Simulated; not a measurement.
## Second-order optical response of TePtS (model structure)

Aim: the second-order susceptibility of TePtS (model structure), which has no centre of inversion. The cell was made here by substitution or stacking, whether or not such a phase is known.

Method: DFT, PBE, plane-wave PAW, default files, scalar-relativistic, independent-particle optical response without local fields.

### 1. The structure

The cell holds 3 atoms: 1 Pt, 1 Te and 1 S. Its edges and angles: a = 3.774 Å, b = 3.774 Å, c = 28.936 Å, α = 90.0°, β = 90.0°, γ = 120.0°. All Se replaced by S in a single layer of TePtSe. Vacuum lies along c. The height across the vacuum is the one that the program set for its solve, not the one typed.

### 2. Relaxation

The structure was built or cut out here, so it is relaxed before any spectrum is computed.

This step: DFT, PBE, plane-wave PAW, default files, scalar-relativistic, relaxation.

Contents of input.yaml:

```yaml
crystal:
  lattice:
    - [3.77377525, 0.0, 0.0]
    - [-1.88688762, 3.26818523, 0.0]
    - [0.0, 0.0, 18.65900517]
  atoms:
    - { symbol: Pt, position: [0.33333333, 0.66666667, 0.50311653] }
    - { symbol: Te, position: [0.0, 0.0, 0.4311888] }
    - { symbol: S, position: [0.66666667, 0.33333333, 0.5688112] }
  periodic: [true, true, false]
kpoints:
  mp_grid: { grid: [8, 8, 1] }
scf:
  occupations: { method: fermi_dirac, width: 0.05 }
hamiltonian:
  xc: pbe
  pseudopotentials: { kind: paw }
output:
  forces: true
  stress: true
relax:
  f_tol: 0.02
  max_steps: 50
  cell: {}
```

On the command line:

```
$ dft run input.yaml --threads 4 --pin off --max-ram 8192MiB --backend cpu --events-out ev --progress --plain --runs-dir out
```

Numbers of over 12 decimals in the logs are rounded to 6 here.

Output:

```text
[...]
F+E_penalty+E_count = -20405.86243268 eV   max|allowed force component| = 2.344e-3 eV/Å   (the final SCF, on the basis selected at the relaxed cell)
  cell:  # Å, volume = 363.6353 Å³
    - [3.809342, -2.913958338102434e-9, 0]
    - [-1.904671, 3.298987, 0]
    - [0, 0, 28.935794]
  atoms:
    - { symbol: Pt, position: [0.333333, 0.666667, 0.325960] }
    - { symbol: Te, position: [0, 0, 0.276306] }
    - { symbol: S, position: [0.666667, 0.333333, 0.367007] }
[key lines of the parts left out:]
SCF converged after 9 iterations
Free energy (F): -20405.862433 eV
Fermi energy:    -5.019862 eV
P = ½ c Tr σ = 0.0171 N/m
```

It took 7.9 s on 4 threads of AMD EPYC 9R45, shared host; peak memory 0.69 GiB.

With the open boundary the program solves in a cell lengthened to 28.9 Å along the normal; volumes below are of that cell.

Relaxation path:

```tsv
step	energy less that of the first step (eV)	largest force component (eV/Å)	volume (Å³)
1	0.0000	1.2612	356.88
2	0.0201	1.2155	364.60
3	-0.0753	0.2746	364.52
4	-0.0779	0.0448	363.17
5	-0.0781	0.0134	363.43
6	-0.0781	0.0024	363.64
7*	-0.0784	0.0023	363.64
```

Relaxation steps marked * repeat the geometry before them on a plane-wave basis chosen anew for their cell, so energy and pressure can jump there. Relaxation step 2 was tried and not accepted.

The run keeps the 6 symmetry operations that it works with, so distortions that break them were not tested.

```tsv
cell as run	before	after	change
a (Å)	3.774	3.809	+0.9 %
b (Å)	3.774	3.809	+0.9 %
```

The atoms that moved most (Å, along periodic axes as changes of fractional coordinates times the final cell, across vacuum about the mean position):

```tsv
atom	dx	dy	dz	length
Te2	0.000	0.000	-0.050	0.050
Pt1	0.000	0.000	0.044	0.044
S3	0.000	0.000	0.006	0.006
```

The relaxed structure:

```
Pt Te S
1.0
     3.80934    0.00000    0.00000
    -1.90467    3.29899    0.00000
     0.00000    0.00000   28.93579
Pt Te S
1 1 1
Cartesian
  0.0000 2.1993 9.4319
  0.0000 0.0000 7.9951
  1.9047 1.0997 10.6196
```

The relaxation ends with a largest force component of 0.0023 eV/Å.

### 3. Ground state and bands

First the ground state: is it a metal or has it a gap?

This step: DFT, PBE, plane-wave PAW, default files, scalar-relativistic, ground state.

Contents of input.yaml:

```yaml
crystal:
  lattice:
    - [3.8093422439, -2.9e-09, 0.0]
    - [-1.9046711194, 3.2989871564, 0.0]
    - [0.0, 0.0, 28.9357941462]
  atoms:
    - { symbol: Pt, position: [0.3333333333, 0.6666666667, 0.3259597467] }
    - { symbol: Te, position: [0.0, 0.0, 0.276305761] }
    - { symbol: S, position: [0.6666666667, 0.3333333333, 0.367006632] }
  periodic: [true, true, false]
kpoints:
  mp_grid: { grid: [8, 8, 1] }
  band_path:
    path:
      - [0.0, 0.0, 0.0]
      - [0.5, 0.0, 0.0]
      - [0.33333333, 0.33333333, 0.0]
      - [0.0, 0.0, 0.0]
    npoints: 20
scf:
  occupations: { method: fermi_dirac, width: 0.05 }
  n_extra_bands: 7
hamiltonian:
  xc: pbe
  pseudopotentials: { kind: paw }
output:
  forces: true
  stress: true
  populations: true
  write_bands: true
  write_density: true
  write_potential: true
  elf: true
  volumetric_format: npy
```

Output:

```text
[...]
Crystal: 3 atoms, lattice volume = 363.635 Å³
Basis set: ecut = 420 eV, 7105 PW (Γ), exchange–correlation on 54×54×400 points (8 copies of the dense FFT grid, shifted against one another)
Bands: 27, of which v1, the nominal top of the filled ones, is band 20 counted from 1 (19 counted from 0)
[...]
k-points: 10 of 64 (time reversal used)
[...]
SCF 1 converged in 8 iterations: F = -20405.862433 eV  dr2 = 5.06e-8
[...]
SCF converged after 8 iterations
Free energy (F): -20405.862433 eV
[...]
Fermi energy:    -5.019875 eV
[...]
```

Wall time 4.2 s (4 threads); peak memory 0.85 GiB; 16 s of CPU time.

Numbers from this step:

| Property | Result |
| --- | --- |
| free energy | -20405.8624 eV |
| Fermi energy | -5.020 eV |
| gap by band count | 0.9863 eV |
| electrons | 40 |
| symmetry operations | 6 |
| gap on the path | 0.8874 eV |
| least direct gap on the path | 1.230 eV |

There is a gap, 0.89 eV on the path.

### 4. Spectrum

The spectrum is a sum over vertical transitions between filled and empty bands at the fixed density, so many empty bands are needed.

This step: DFT, PBE, plane-wave PAW, default files, scalar-relativistic, independent-particle optical response without local fields.

input.yaml, the sections that differ from step 3:

```yaml
kpoints:
  mp_grid: { grid: [8, 8, 1] }
scf:
  occupations: { method: fixed }
output:
  optics:
    e_range: [0, 10]
    de: 0.05
    sigma: 0.1
    nscf_kmesh: { grid: [15, 15, 1] }
    bands: { spectra_wanted_up_to: 10 }
# crystal, hamiltonian: as in step 3
```

Output:

```text
[...]
Crystal: 3 atoms, lattice volume = 363.635 Å³
Basis set: ecut = 420 eV, 7105 PW (Γ)
Bands: 24, of which v1, the nominal top of the filled ones, is band 20 counted from 1 (19 counted from 0)
Symmetry: 6 space group operations
[...]
k-points: 10 of 64 (time reversal used)
[...]
SCF iter   1: F=—  HF=-20405.861851 eV  |F-HF|=—  |Δ(HF+E_count)|=         —  Δρ=1.51e-3  dr2=9.36e-3  ethr=1.77e-3  ⟨swp⟩=8.0  Hψ=1365  notcnv=0  defer=20
[...]
SCF iter  16: F=-20405.862471 eV  HF=-20405.862471 eV  |F-HF|=5.46e-11  |Δ(HF+E_count)|=  5.09e-11  Δρ=8.53e-9  dr2=2.38e-13  ethr=1.00e-12  ⟨swp⟩=18.2  Hψ=1363  notcnv=0
SCF 1 converged in 16 iterations: F = -20405.862471 eV  dr2 = 2.38e-13
[...]
NSCF: frozen V_eff on 27 k-points
[...]
output.optics: what the bands over the 51 summed would add to eps1, eps2 and the energy-loss function is held between a lower and an upper bound (10 Lanczos steps). eps1, eps2 and their loss function (loss_summed_bands) are given on every row as the summed bands alone make them. Along an axis, on a row where the two bounds hold the loss function to about 1 % of the greater of itself and 0.5 % of |1/eps|, its cell (loss_completed) is given, with the completed eps1 and eps2 that it is formed of (a cell that is left empty reads nan in the table and null in the record). The two bounds hold it so along every axis on all 201 rows up to 10.000 eV. [rest of the remark cut]
SCF converged after 16 iterations
Free energy (F): -20405.862471 eV
[...]
Internal energy: -20405.862471 eV  (E = F + TS)
E sigma→0 (E₀):  -20405.862471 eV
Fermi energy:    -5.511973 eV
[...]
--- Band table (eV; the first three rows and the last of 10) ---
  k-point 0: bands = [... 16 lower, -7.1915, -5.9738, -5.6181, -5.6181, -2.7001 (-2.7001°), -2.7001 (-2.7001°), -1.6274, -0.5944]
  k-point 1: bands = [... 16 lower, -7.4361, -6.1407, -5.6767, -5.5765, -3.6476, -2.9441, -1.2623, -0.2233]
  k-point 2: bands = [... 16 lower, -7.8875, -6.4819, -6.0798, -5.7299, -4.4027, -3.1708, -0.5949, -0.4602]
  k-point 9: bands = [... 16 lower, -8.4331, -7.6419, -6.9930, -6.4875, -4.5257, -3.4141, -0.4886, 1.4835]
  ° read free of the cell's end (the report's vacuum.weakly_bound_levels)
```

Elapsed: 21 s, on 4 threads; peak memory 1.4 GiB.

Reading the cycles: dr2 is the Hartree energy of the density residual (eV), the measure of convergence; HF is the Harris–Foulkes estimate of the energy, which meets the free energy F at convergence.

This step gave:

| Quantity | Value |
| --- | --- |
| static polarisability along x | 9.840 Å |
| onset (0.5 % absorbance, or the direct gap if higher) | 1.259 eV |
| strongest absorbance peak | 5.847 eV |
| peak absorbance | 17.71 % |
| least direct gap on the mesh | 1.259 eV |
| bands summed | 51 |
| spectra valid up to | 14.51 eV |
| program's estimate of the k-sum error in Im epsilon | 0.12 % |
| electrons in the f-sum | 19.42 |

The absorbance of the free sheet, E ∥ x or y by photon energy; read off at these points:

```tsv
photon energy (eV)	absorbance of the free sheet, E ∥ x or y (%)
0.750	0
1.000	0.0101
1.250	8.42
1.500	14.0
1.750	12.8
2.000	11.9
2.250	10.1
2.500	11.5
2.750	15.6
3.000	14.0
3.250	8.53
3.500	6.88
3.700	9.35
3.750	9.16
4.000	5.78
4.250	6.71
4.500	6.61
4.750	8.12
5.000	4.62
5.250	11.7
5.500	14.5
5.750	16.5
5.850	17.7
6.000	14.2
6.250	12.8
6.500	13.5
6.600	14.4
6.750	11.7
7.000	7.52
7.250	6.30
7.500	5.69
7.750	5.84
8.000	5.16
8.250	5.98
8.500	5.40
8.750	7.08
9.000	7.88
9.250	7.57
9.500	7.64
9.750	7.49
10.000	8.07
```

### 5. Second-order susceptibility

Perturbation theory gives the static χ(2) as a third derivative of the energy, with local fields and without empty bands; it vanishes with a centre of inversion.

This step: DFT, PBE, plane-wave PAW, default files, scalar-relativistic, static second-order response by perturbation theory.

input.yaml, as its differences from that of step 4:

```diff
@@ -17,8 +17,3 @@
   pseudopotentials: { kind: paw }
-output:
-  optics:
-    e_range: [0, 10]
-    de: 0.05
-    sigma: 0.1
-    nscf_kmesh: { grid: [15, 15, 1] }
-    bands: { spectra_wanted_up_to: 10 }
+dielectric:
+  raman: true
```

Output:

```text
[...]
Crystal: 3 atoms, lattice volume = 363.635 Å³
Basis set: ecut = 420 eV, 7105 PW (Γ), exchange–correlation on 54×54×400 points (8 copies of the dense FFT grid, shifted against one another)
Bands: 24, of which v1, the nominal top of the filled ones, is band 20 counted from 1 (19 counted from 0)
[...]
k-points: 21 of 64 (irreducible under 2 space group operations, time reversal used)
[...]
SCF 1 converged in 14 iterations: F = -20405.862431 eV  dr2 = 1.12e-11
[...]
DFPT response loops at Γ: preconditioner auto → none (the input reference at scf.mixing.eps_inf says where Resta's filter doesn't serve); β = 0.50; Broyden in place of MSR1
[...]
Bands: 21, of which v1, the nominal top of the filled ones, is band 20 counted from 1 (19 counted from 0)
k-points: 105 of 392 (irreducible under 2 space group operations, time reversal used)
[...]
SCF 1 converged in 8 iterations: F = -20405.851175 eV  dr2 = 2.53e-11
[...]
SCF converged after 14 iterations
Free energy (F): -20405.862431 eV
[...]
Fermi energy:    -5.512030 eV
[...]
ε∞ (high-frequency dielectric tensor):
[...]
α∞ (the layer's polarisability for a field applied outside it; Å, Gaussian; ε∞ is over the cell's 28.936 Å):
[...]
solved inside a basis spanned on kpoints, on 14×14×2 k-points: ε∞ is read to err by 2.1e-2, Z* by 2.0e-2 e (field_mesh: kpoints solves on kpoints); Z* is corrected for what the basis lacks
[...]
```

It took 4.6 min on 4 threads; peak memory 2.5 GiB.

Read-outs, printed or worked out from the files:

| Quantity | Value |
| --- | --- |
| largest chi(2) component at low energy | 238.3 nm pm/V |

Static second-order susceptibility; symmetry ties some of these components together, cell value times cell height. Chi2, by row:

```tsv
component	χ(2) (nm·pm/V)
xxy	-238.3
xxz	27.32
yyy	238.3
yyz	27.32
```

### 6. Outcome

```yaml
gap_on_the_path: 0.887 eV
least_direct_gap_on_the_path: 1.23 eV
static_polarisability_along_x: 9.84 Å
onset_0p5_absorbance_or_the_direct_gap_if_higher: 1.26 eV
strongest_absorbance_peak: 5.85 eV
peak_absorbance: 17.7 %
largest_chi_2_component_at_low_energy_second_order_susceptibility: 238 nm pm/V
```

What this shows: The largest component at low energy is 238 nm pm/V. In the base spectrum excitons and phonon-assisted transitions are missing, and so are local fields; PBE gaps are as a rule too small, which pulls the onset down and the polarisability up. In the base run ε includes the program's bounded estimate of what the bands above those summed add. Spin-orbit coupling is left out although heavy atoms are present. In the base run the cell is 28.9 Å high, and the in-plane polarisability is (ε − 1) times that height over 4π; a run in another cell uses its own height.

[Logs are printed without paths, hosts, clocks, repeated set-up lines and the standing remarks that a program may print on its own settings, such as how far it seeks lower states.]

[Hosts, paths, dates, database ids (printed as entryN), source tags and the programs' standing remarks are cut or masked in the printed files.]
